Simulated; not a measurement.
# The vacancy V_O (site 1) in Li5SbO5 (C2/m) at charge 0, part 2 of 2

One charge state (0) of a vacancy in Li5SbO5 (C2/m), run in a cell of 88 host atoms with 1 O taken out.

Plane-wave PAW DFT, PBEsol; relaxation and single points of a defect supercell.

So far: Set-up; Geometry, PBEsol.

## Step 3: Single point

Level of this step: plane-wave PAW DFT, PBEsol; single point of a neutral defect supercell on the structure relaxed with PBEsol.

The relaxed structure is kept and the sampling changed to a 2×2×2 shifted mesh. This run also reports how far each state near the gap is spread.

The sampling is now a 2×2×2 shifted mesh.

Contents of q0.point/input.yaml:

```yaml
crystal:
  checkpoint: "../q0.relax.run"
  host: checkpoint
basis:
  ecutwfc: 420
  xc_grid: 2
hamiltonian:
  xc: pbesol
kpoints:
  mp_grid: { grid: [2, 2, 2], shift: [0.5, 0.5, 0.5] }
scf:
  occupations: { method: fermi_dirac, width: 0.01 }
  max_iter: 100
output:
  forces: true
  eigenvalues: true
  charged_corrections:
    epsilon: [3.28, 3.42, 3.24]
    static_epsilon: [[14.06, 0.0, 0.71], [0.0, 11.71, 0.0], [0.71, 0.0, 10.3]]
    defect_position: [0.572513, 0.572513, 0.412881]
  eigenstates: { localisation: true }
  populations: true
  band_densities: [{ bands: [v1, v1] }, { bands: [c1, c1] }]
  write_density: true
  write_potential: true
  volumetric_format: npy
checkpoint:
  read: "../q0.relax.run"
  write: "../q0.point.run"
  compress: false
  write_wavefunctions: false
  write_every: 100000
```

Started as:

```
$ dft run input.yaml --threads 4 --pin off --max-ram 7536MiB --backend cpu --events-out ev --progress --plain --runs-dir out
```

Numbers of over 12 decimals in the logs are rounded to 6 here.

What it wrote:

```text
[...]
crystal.checkpoint: the structure is that of <dir>, a `relax` run, at its step 11: its result, under pbesol at a charge of 0 e; 87 atoms read, 0 with a starting moment; crystal.structure_sha256 for this input is
[...]
Crystal: 87 atoms, lattice volume = 855.080 Å³
Basis set: ecut = 420 eV, 16739 PW (Γ), exchange–correlation on 144×144×160 points (8 copies of the dense FFT grid, shifted against one another)
Bands: 324, of which v1, the nominal top of the filled ones, is band 237 counted from 1 (236 counted from 0)
Symmetry: 1 space group operations
[...]
k-points: 4 of 8 (time reversal used)
[...]
SCF iter   8: F=-81322.514915 eV  HF=-81322.514915 eV  |F-HF|=1.09e-8  |Δ(HF+E_count)|=   2.92e-8  Δρ=1.62e-6  dr2=2.47e-8  ethr=2.11e-11  ⟨swp⟩=7.8  Hψ=6433  notcnv=0
SCF 1 converged in 8 iterations: F = -81322.514915 eV  dr2 = 2.47e-8
[...]
SCF converged after 8 iterations
Free energy (F): -81322.514915 eV
[...]
Internal energy: -81322.514915 eV  (E = F + TS)
E sigma→0 (E₀):  -81322.514915 eV
Fermi energy:    7.245770 eV
[...]
--- Forces (eV/Å), atoms counted from 1 ---
  atom   1  Li     0.00986817     0.00033190     0.00386078
  atom   2  Li     0.00280088     0.00637293    -0.00483002
  [... 6 atoms left out ...]
  atom   9  O     -0.03255205     0.00622210    -0.02947941
  [... 15 atoms left out ...]
  atom  25  Li    -0.01229360    -0.02211468     0.00238522
  [... 21 atoms left out ...]
  atom  47  Li    -0.01679417     0.02502076     0.00454834
  [... 15 atoms left out ...]
  atom  63  O      0.04177611    -0.10773049    -0.02804204
  [... 3 atoms left out ...]
  atom  67  Li     0.00533988    -0.00154498     0.01750999
  atom  68  Li     0.00013886    -0.00479822     0.01305928
  [... 6 atoms left out ...]
  atom  75  O     -0.01329412    -0.00240344    -0.03729373
  [... 4 atoms left out ...]
  atom  80  Li    -0.00092259     0.00001232    -0.00157085
  [... 1 atom left out ...]
  atom  82  Sb     0.03901853     0.00636853    -0.01994931
  [... 3 atoms left out ...]
  atom  86  O      0.02109738    -0.00100171     0.04786590
  [... 1 atom left out ...]
  max |Σ_I F_I| component: 4.01e-5 eV/Å
--- Band table (eV) ---
[...]
[... further k-points left out ...]
--- Löwdin populations: 87 sites ---
  site symbol       q [e]
     0     Li      2.2587
     1     Li      2.2473
  [... 6 atoms left out ...]
     8      O      7.1126
  [... 15 atoms left out ...]
    24     Li      2.2881
  [... 21 atoms left out ...]
    46     Li      2.2769
  [... 15 atoms left out ...]
    62      O      6.9745
  [... 3 atoms left out ...]
    66     Li      2.2780
    67     Li      2.2761
  [... 6 atoms left out ...]
    74      O      7.0659
  [... 4 atoms left out ...]
    79     Li      2.2806
  [... 1 atom left out ...]
    81     Sb     13.5901
  [... 3 atoms left out ...]
    85      O      7.1110
  [... 1 atom left out ...]
  spilling = 0.009630 (of n_electrons = 474.000000)
--- Band densities, each state counted as filled ---
  window                                       electrons  max residual (eV)  cut levels
  bands: [v1, v1]                               2.000000             3.0e-9           0
  bands: [c1, c1]                               2.000000             3.9e-4           0
```

Elapsed: 1.9 min, on 4 threads of Arm Neoverse V2, shared host; peak memory 5 GiB.

Under PBEsol at a 2×2×2 shifted mesh the largest force component on this structure is 0.11 eV/Å, so it isn't at rest in these settings.

States next to the filling edge at the first k-point, on the run's own zero (eigenstates.tsv). The participation number counts the atoms that a state is spread over, of 87; bands count from 0.

| spin | band | energy (eV) | occupation | participation | largest share on | share |
| --- | --- | --- | --- | --- | --- | --- |
| both | 231 | 4.720 | 2.00 | 28.3 | O20 | 0.06 |
| both | 232 | 4.764 | 2.00 | 24.6 | O22 | 0.12 |
| both | 233 | 4.775 | 2.00 | 28.8 | O87 | 0.06 |
| both | 234 | 4.828 | 2.00 | 16.2 | O22 | 0.14 |
| both | 235 | 4.913 | 2.00 | 8.4 | O86 | 0.16 |
| both | 236 | 6.135 | 2.00 | 8.7 | Sb82 | 0.22 |
| both | 237 | 8.509 | 0.00 | 50.2 | Sb50 | 0.05 |
| both | 238 | 8.735 | 0.00 | 34.5 | Sb39 | 0.07 |
| both | 239 | 9.001 | 0.00 | 28.9 | Sb50 | 0.09 |
| both | 240 | 9.359 | 0.00 | 24.1 | Sb82 | 0.10 |
| both | 241 | 9.674 | 0.00 | 18.8 | Li68 | 0.15 |

Under PBEsol at the first k-point of a 2×2×2 shifted mesh, the highest filled state is spread over 9 of 87 atoms, and the lowest empty one, 2.37 eV above it, is spread over 50 of 87 atoms.

Valence electrons by atom (Löwdin), nearest atoms first, with the excess over far atoms of the same element, which can also hold differences between inequivalent host sites (the log counts sites from 0):

| atom | distance from the centre (Å) | electrons | excess |
| --- | --- | --- | --- |
| Sb82 | 1.77 | 13.590 | 0.709 |
| Li67 | 2.04 | 2.278 | 0.018 |
| Li68 | 2.15 | 2.276 | 0.016 |
| Li25 | 2.18 | 2.288 | 0.028 |
| Li47 | 2.24 | 2.277 | 0.017 |
| Li80 | 2.29 | 2.281 | 0.021 |
| O63 | 2.73 | 6.975 | -0.075 |
| O9 | 2.84 | 7.113 | 0.063 |

Smooth density of the highest filled band in the ac plane at fractional y = 0.573, through the centre, with atoms of O and Sb within 0.45 Å of it.

Ten steps, logarithmic in the rise over the least value, from '0' (0.00 Å⁻³) to '9' (0.62 Å⁻³), each cell a mean:
```
00000000000000001100000000000
00000000000000002200000000000
00000000000000013200000000000
00000000000000001000000000000
00000000000000000121100000000
00000000000000012444210000000
00000000000000025775200000000
00000000000000015973000000000
00000000000000148973000000000
00000000000000135531000000000
00000000000001332211000000000
00000000000023456542100000000
00000000000244677543210000000
00000000000256776542100000000
01100000000145655432100000000
00000000011023443221000000000
00000000000012221100000000000
00000000000000100000000000000
00000000000000001100000000000
00220000000000023200000000000
00110000000000012210000000000
00000000000000001100000000000
00000000000000000000000000000
00000000000000000000000000000
```
Columns run along a (10.5 Å), rows up along c (11.6 Å). Atoms in or near the plane, at fractional coordinates: O at (0.06, 0.41), O at (0.06, 0.16), O at (0.08, 0.91), O at (0.10, 0.66), O at (0.57, 0.16), Sb at (0.50, 0.49), O at (0.58, 0.92), O at (0.59, 0.67).

Smooth density of the lowest empty band in the ac plane at fractional y = 0.573, through the centre, with atoms of O and Sb within 0.45 Å of it.

Ten even steps from '0' (0.00 × 1e-2 Å⁻³) to '9' (9.67 × 1e-2 Å⁻³), each cell a mean:
```
00000000000110001000000000100
03300000000000025200000000000
01100000000000011100000000000
00000000000000000000000000000
00000000000000000000000000000
00000000000000000000000000000
00000000000000000000000000000
00120000000000000110000000000
03720000000000000000000000000
00100000000000000000000000000
10000000000000000000000000111
10000000000000000000000001111
00100000000000000000000001111
19600000000000000000000000110
24210000000000000000000000000
00000000000000000000000000000
00000000000000000000000000000
00000000000000000000000000000
00000000000000000000000000000
00100000000000001100000000000
04400000000000025200000000000
01000000000000000000000000000
00000000000011000000000000010
00000000000100100000000000100
```
Columns run along a (10.5 Å), rows up along c (11.6 Å). Atoms in or near the plane, at fractional coordinates: O at (0.06, 0.41), O at (0.06, 0.16), O at (0.08, 0.91), O at (0.10, 0.66), O at (0.57, 0.16), Sb at (0.50, 0.49), O at (0.58, 0.92), O at (0.59, 0.67).

Valence density in the ac plane at fractional y = 0.573, through the centre, with atoms of O and Sb within 0.45 Å of it. It is the smooth field of the valence electrons, not physical close to the nuclei.

Ten steps, logarithmic in the rise over the least value, from '0' (0.0 e/Å³) to '9' (6.4 e/Å³), each cell a mean:
```
56765310123577657764211134676
68996310123444579974201223444
69974211122223589863111222224
56642432222112356433421221113
22212431111001222113321110012
11222210000014422333210000023
24665310000013335775310000011
47997420001111358996310011111
58997310122212368985211222112
56653222223223455542222222234
54321232223346654321111223466
64332111123479974210001124688
56664210113579854210000124677
69985210122455532100001223444
79974211222233221000012332224
56543432332211100002333332123
22213532221100000014432221012
21222211110132112332211000255
24664210000132246753100000243
58986310001112479974200111112
69985211122213589863111232223
66653222233224566531222333234
54321332223356653212322233466
64332211123578754332111224688
```
Columns run along a (10.5 Å), rows up along c (11.6 Å). Atoms in or near the plane, at fractional coordinates: O at (0.06, 0.41), O at (0.06, 0.16), O at (0.08, 0.91), O at (0.10, 0.66), O at (0.57, 0.16), Sb at (0.50, 0.49), O at (0.58, 0.92), O at (0.59, 0.67).

From the caveats of place-levels on the PBEsol run of this state at a 2×2×2 shifted mesh, each cut to its opening words:

- charge 0: the far atoms show a dipole or second moment of the defect's charge, for which the correction takes or leaves out 0.078 eV: further moments aren't read, and [...]
- charge 0: its displacements don't fall off away from the defect: farther atoms stand 0.02 Å off the host's places

## Step 4: Summary of results

```json
{
 "charge": "0",
 "total moment": "none, the run has no spin polarisation",
 "energy gained in the first finished relaxation of this state as set up": "1.91 eV, from the randomly displaced start",
 "largest displacement from the ideal sites": "0.30 Å",
 "atoms nearest to the centre": "Sb 1.77, Li 2.04, Li 2.15, Li 2.18, Li 2.24, Li 2.29 Å",
 "highest filled state at the first k-point": "spread over 9 of 87 atoms",
 "lowest empty state at the first k-point": "2.37 eV above it, spread over 50 of 87 atoms"
}
```

In words: At charge 0 the cell relaxes by 1.91 eV from its start (a figure that depends in part on that start) in its first finished relaxation; after the last one (PBEsol) atoms stand up to 0.30 Å from the ideal sites; at the first k-point the highest filled state is spread over 9 of 87 atoms and the lowest empty one lies 2.37 eV above it. place-levels (PBEsol) holds charge 0 at 0 μB, and puts (+1/0) at 1.31 eV and (0/−1) at 3.13 eV (with band filling) above the valence top, with a gap of 3.13 eV. The energy fell by 1.908 eV from the randomly displaced start; against the sites as typed, O41 ends farthest off, by 0.30 Å. Limits: the images are only 8.1 Å apart; PBEsol makes the gap too small and tends to spread out bound carriers; spin–orbit coupling, which can matter with heavy atoms, is left out; force components of up to 0.11 eV/Å remain in a run at the final settings.

[Logs are printed without paths, hosts, clocks, repeated set-up lines and the standing remarks that a program may print on its own settings, such as how far it seeks lower states.]

[Hosts, paths, dates, database ids (printed as entryN), source tags and the programs' standing remarks are cut or masked in the printed files.]

[A defect's name tells the site on which it was built; relaxed atoms can leave that site.]

[For some hosts the program warned that the k-mesh of the response run may be too coarse for force constants and the static dielectric constant; such warnings are not shown here.]
